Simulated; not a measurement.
# KCdCO3F (P-6m2): G0W0 against the exchange fraction of its start, part 2 of 2

Aim: G0W0 for KCdCO3F (P-6m2) as the exact-exchange fraction of the start is raised.

G0W0 on a series of starts, plane waves, PAW. Known limits of the many-body steps: not at the basis limit; d shell near the gap, gap tends to lie low; no spin-orbit coupling.

So far. Step 5 (Start PBE with 20 % screened exact exchange): Against the run with 6×6×6 mesh, 421 empty bands, screening to 150 eV, PAW set soft_1 files on PBE with 15 % screened exact exchange, the gap moves by +0.20 eV, while the start moved by +0.37 eV.

## Step 6: Start PBE with 30 % screened exact exchange

This step: G0W0 on PBE with a share 0.3 of screened exact exchange (omega 0.2078 1/A), plane waves, PAW; PAW set soft_1.

input.yaml reads:

```yaml
crystal:
  lattice:
    - [5.1324, 0.0, 0.0]
    - [-2.5662, 4.4447887824, 0.0]
    - [0.0, 0.0, 4.4324]
  atoms:
    - { symbol: K, position: [0.0, 0.0, 0.0] }
    - { symbol: Cd, position: [0.6666666667, 0.3333333333, 0.5] }
    - { symbol: C, position: [0.3333333333, 0.6666666667, 0.5] }
    - { symbol: O, position: [0.1878970915, 0.3757941831, 0.5] }
    - { symbol: O, position: [0.1878970915, 0.8121029085, 0.5] }
    - { symbol: O, position: [0.6242058169, 0.8121029085, 0.5] }
    - { symbol: F, position: [0.6666666667, 0.3333333333, 0.0] }
kpoints:
  mp_grid: { grid: [6, 6, 6] }
hamiltonian:
  xc:
    exchange: pbe
    correlation: pbe
    exx: { coeff: 0.3, omega: 0.2078 }
  pseudopotentials: { kind: paw, paw: { folder: soft_1 } }
scf:
  occupations: { method: fixed }
gw:
  n_empty_bands: 421
  ecut_chi: 150.0
  qp_bands: [v2, c2]
  qp_kpoints: band_edges
  screening: { model: contour_deformation }
```

On the command line:

```bash
dft run input.yaml --threads 2 --pin off --max-ram 92160MiB --backend cuda --events-out ev --progress --plain --runs-dir out --devices 1 --max-vram 13GiB
```

Numbers of over 12 decimals in the logs are rounded to 6 here.

What it wrote:

```text
GPUs: using 1 of 1 available (devices: 1).
[...]
GPU FFT provider: cuFFT
GPU libraries: cuBLAS 13.8.2, cuFFT 12.4.0, cuSOLVER 12.3.4
Crystal: 7 atoms, lattice volume = 101.114 Å³
Basis set: ecut = 420 eV, 1977 PW (Γ)
Bands: 36, of which v1, the nominal top of the filled ones, is band 29 counted from 1 (28 counted from 0)
Symmetry: 12 space group operations
[...]
k-points: 28 of 216 (time reversal used)
[...]
1    30      7.8934    -8.3903    -3.4950   -12.6046  0.8770     8.6151     8.6126  root
     1    31     11.6159   -10.1928    -3.8214   -15.2763  0.8410    12.8889    12.8780  root
[...]
27    28      2.1252   -25.2888     3.4996   -21.2341  0.8080     1.5673     1.5701  root
    27    29      2.9966   -27.0024     3.8011   -22.7373  0.8085     2.5306     2.5327  root
    27    30     11.7036   -11.9378    -3.8158   -16.8795  0.8410    12.8404    12.8295  root
    27    31     12.0081   -11.1347    -3.7137   -16.1980  0.8333    13.3712    13.3577  root
[key lines of the parts left out:]
Free energy (F): -12560.520081 eV
Fermi energy:    3.461872 eV
```

It took 3.5 min on 1 × NVIDIA H100 80GB HBM3 (shared by 6 runs) with 2 threads of AMD EPYC 7R13 (Zen 3), shared host; peak memory 3.4 GiB; 4.8 min of CPU time.

Numbers from this step:

```yaml
bands_summed: 450
rpa_eps_infinity_on_this_mesh_eigenvalues: 1.998, 2.325, 2.325
plane_waves_in_the_screening_matrix: 405
g0w0_gap_on_the_mesh: 5.084 eV
k_of_the_valence_top: 0, 0, -0.5
k_of_the_conduction_bottom: 0, 0, 0
starting_gap_on_the_mesh: 4.013 eV
least_direct_g0w0_gap_on_the_computed_points: 5.091 eV
```

Against the run with 6×6×6 mesh, 421 empty bands, screening to 150 eV, PAW set soft_1 files on PBE with 20 % screened exact exchange, the gap moves by +0.38 eV, while the start moved by +0.75 eV.

## Step 7: Start PBE with 35 % screened exact exchange

This step: G0W0 on PBE with a share 0.35 of screened exact exchange (omega 0.2078 1/A), plane waves, PAW; PAW set soft_1.

Edit input.yaml of step 6 so:

```diff
@@ -19,3 +19,3 @@
     correlation: pbe
-    exx: { coeff: 0.3, omega: 0.2078 }
+    exx: { coeff: 0.35, omega: 0.2078 }
   pseudopotentials: { kind: paw, paw: { folder: soft_1 } }
```

What it wrote:

```text
GPUs: using 1 of 1 available (devices: 1).
[...]
GPU FFT provider: cuFFT
GPU libraries: cuBLAS 13.8.2, cuFFT 12.4.0, cuSOLVER 12.3.4
Crystal: 7 atoms, lattice volume = 101.114 Å³
Basis set: ecut = 420 eV, 1977 PW (Γ)
Bands: 36, of which v1, the nominal top of the filled ones, is band 29 counted from 1 (28 counted from 0)
Symmetry: 12 space group operations
[...]
k-points: 28 of 216 (time reversal used)
[...]
1    30      8.0164    -8.2414    -3.4552   -12.3698  0.8820     8.6915     8.6896  root
     1    31     11.7696   -10.0818    -3.7545   -15.0171  0.8475    12.9588    12.9503  root
[...]
27    28      1.8752   -25.2997     3.4010   -21.4982  0.8152     1.4733     1.4746  root
    27    29      2.7302   -27.0254     3.7053   -23.0228  0.8157     2.4322     2.4329  root
    27    30     11.8679   -11.7682    -3.7564   -16.5784  0.8481    12.9303    12.9218  root
    27    31     12.1645   -10.9963    -3.6302   -15.8908  0.8404    13.4394    13.4289  root
[key lines of the parts left out:]
Free energy (F): -12561.344977 eV
Fermi energy:    3.198612 eV
```

The job ended after 3.3 min (1 × NVIDIA H100 80GB HBM3 (shared by 6 runs) with 2 threads; peak memory 3.4 GiB; 4.4 min of CPU time).

This step gave:

| Quantity | Value |
| --- | --- |
| bands summed | 450 |
| RPA ε∞ on this mesh (eigenvalues) | 1.958, 2.263, 2.263 |
| plane waves in the screening matrix | 405 |
| G0W0 gap on the mesh | 5.262 eV |
| k of the valence top | 0, 0, -0.5 |
| k of the conduction bottom | 0, 0, 0 |
| starting gap on the mesh | 4.399 eV |
| least direct G0W0 gap on the computed points | 5.268 eV |

Against the run with 6×6×6 mesh, 421 empty bands, screening to 150 eV, PAW set soft_1 files on PBE with 30 % screened exact exchange, the gap moves by +0.18 eV, while the start moved by +0.39 eV.

## Step 8: The series

All with 6×6×6 mesh, 421 empty bands, screening to 150 eV, PAW set soft_1 files. The hybrids mix exact exchange into PBE, at short range alone; the row at zero is PBE. Times are wall times on 1 × NVIDIA H100 80GB HBM3 (shared by 6 runs) with 2 threads of AMD EPYC 7R13 (Zen 3), shared host, good to a factor of about two.

| exact-exchange fraction | starting gap (eV) | G0W0 gap (eV) | shift (eV) | mean RPA ε∞ | time |
| --- | --- | --- | --- | --- | --- |
| 0 | 1.83 | 3.87 | +2.03 | 2.70 | 2 min |
| 0.05 | 2.18 | 4.09 | +1.91 | 2.59 | 2.6 min |
| 0.15 | 2.89 | 4.51 | +1.62 | 2.42 | 2.9 min |
| 0.2 | 3.26 | 4.71 | +1.45 | 2.34 | 3 min |
| 0.3 | 4.01 | 5.08 | +1.07 | 2.22 | 3.5 min |
| 0.35 | 4.40 | 5.26 | +0.86 | 2.16 | 3.3 min |

How the two edges are built up, in eV (the quasiparticle level is the starting level plus Σx plus Σc less Vxc):

| run | edge | start | Σx | Σc | Vxc | Z | QP |
| --- | --- | --- | --- | --- | --- | --- | --- |
| PBE | valence top | 4.97 | -27.08 | 4.56 | -21.33 | 0.75 | 3.78 |
| PBE | conduction bottom | 6.80 | -8.75 | -3.74 | -13.33 | 0.84 | 7.64 |
| PBE with 35 % screened exact exchange | valence top | 3.20 | -27.15 | 3.76 | -23.15 | 0.81 | 2.96 |
| PBE with 35 % screened exact exchange | conduction bottom | 7.60 | -7.81 | -3.48 | -11.91 | 0.88 | 8.23 |

For a hybrid start, Vxc holds its share of exact exchange.

## Step 9: Summary of results

* PBE: start 1.83 eV, G0W0 3.87 eV
* PBE with 5 % screened exact exchange: start 2.18 eV, G0W0 4.09 eV
* PBE with 15 % screened exact exchange: start 2.89 eV, G0W0 4.51 eV
* PBE with 20 % screened exact exchange: start 3.26 eV, G0W0 4.71 eV
* PBE with 30 % screened exact exchange: start 4.01 eV, G0W0 5.08 eV
* PBE with 35 % screened exact exchange: start 4.40 eV, G0W0 5.26 eV
* known limits: not at the basis limit; d shell near the gap, gap tends to lie low; no spin-orbit coupling

From 0 to 0.35 the starting gap changes by +2.57 eV and the G0W0 gap by +1.40 eV, while the mean ε∞ goes from 2.70 to 2.16. The correction stays positive over the whole series, so no start here reproduces itself. Bands and cutoff are finite, so the gap is not at the basis limit. The miss can reach some tenths of an eV and take either sign; the mesh is an error of its own. A d shell, filled or nearly so, lies near the gap. One-shot GW converges very slowly in bands there, not always from below, and on a semilocal start the gap tends to come out low; starts rich in exact exchange can overshoot instead. The many-body steps are scalar-relativistic: spin-orbit coupling is not in them.

[Paths, hosts, dates, memory and timing lines, banners, echoed tables and standing remarks are left out of the program output.]

[Logs are printed without paths, hosts, clocks, repeated set-up lines and the standing remarks that a program may print on its own settings, such as how far it seeks lower states.]

[Runs of the session that timed out or met a known fault of the program may be left out.]

[Cells called generated may have been cut or substituted from an entry of the Crystallography Open Database or the Materials Project.]

[Hosts, paths, dates, database ids (printed as entryN), source tags and the programs' standing remarks are cut or masked in the printed files.]
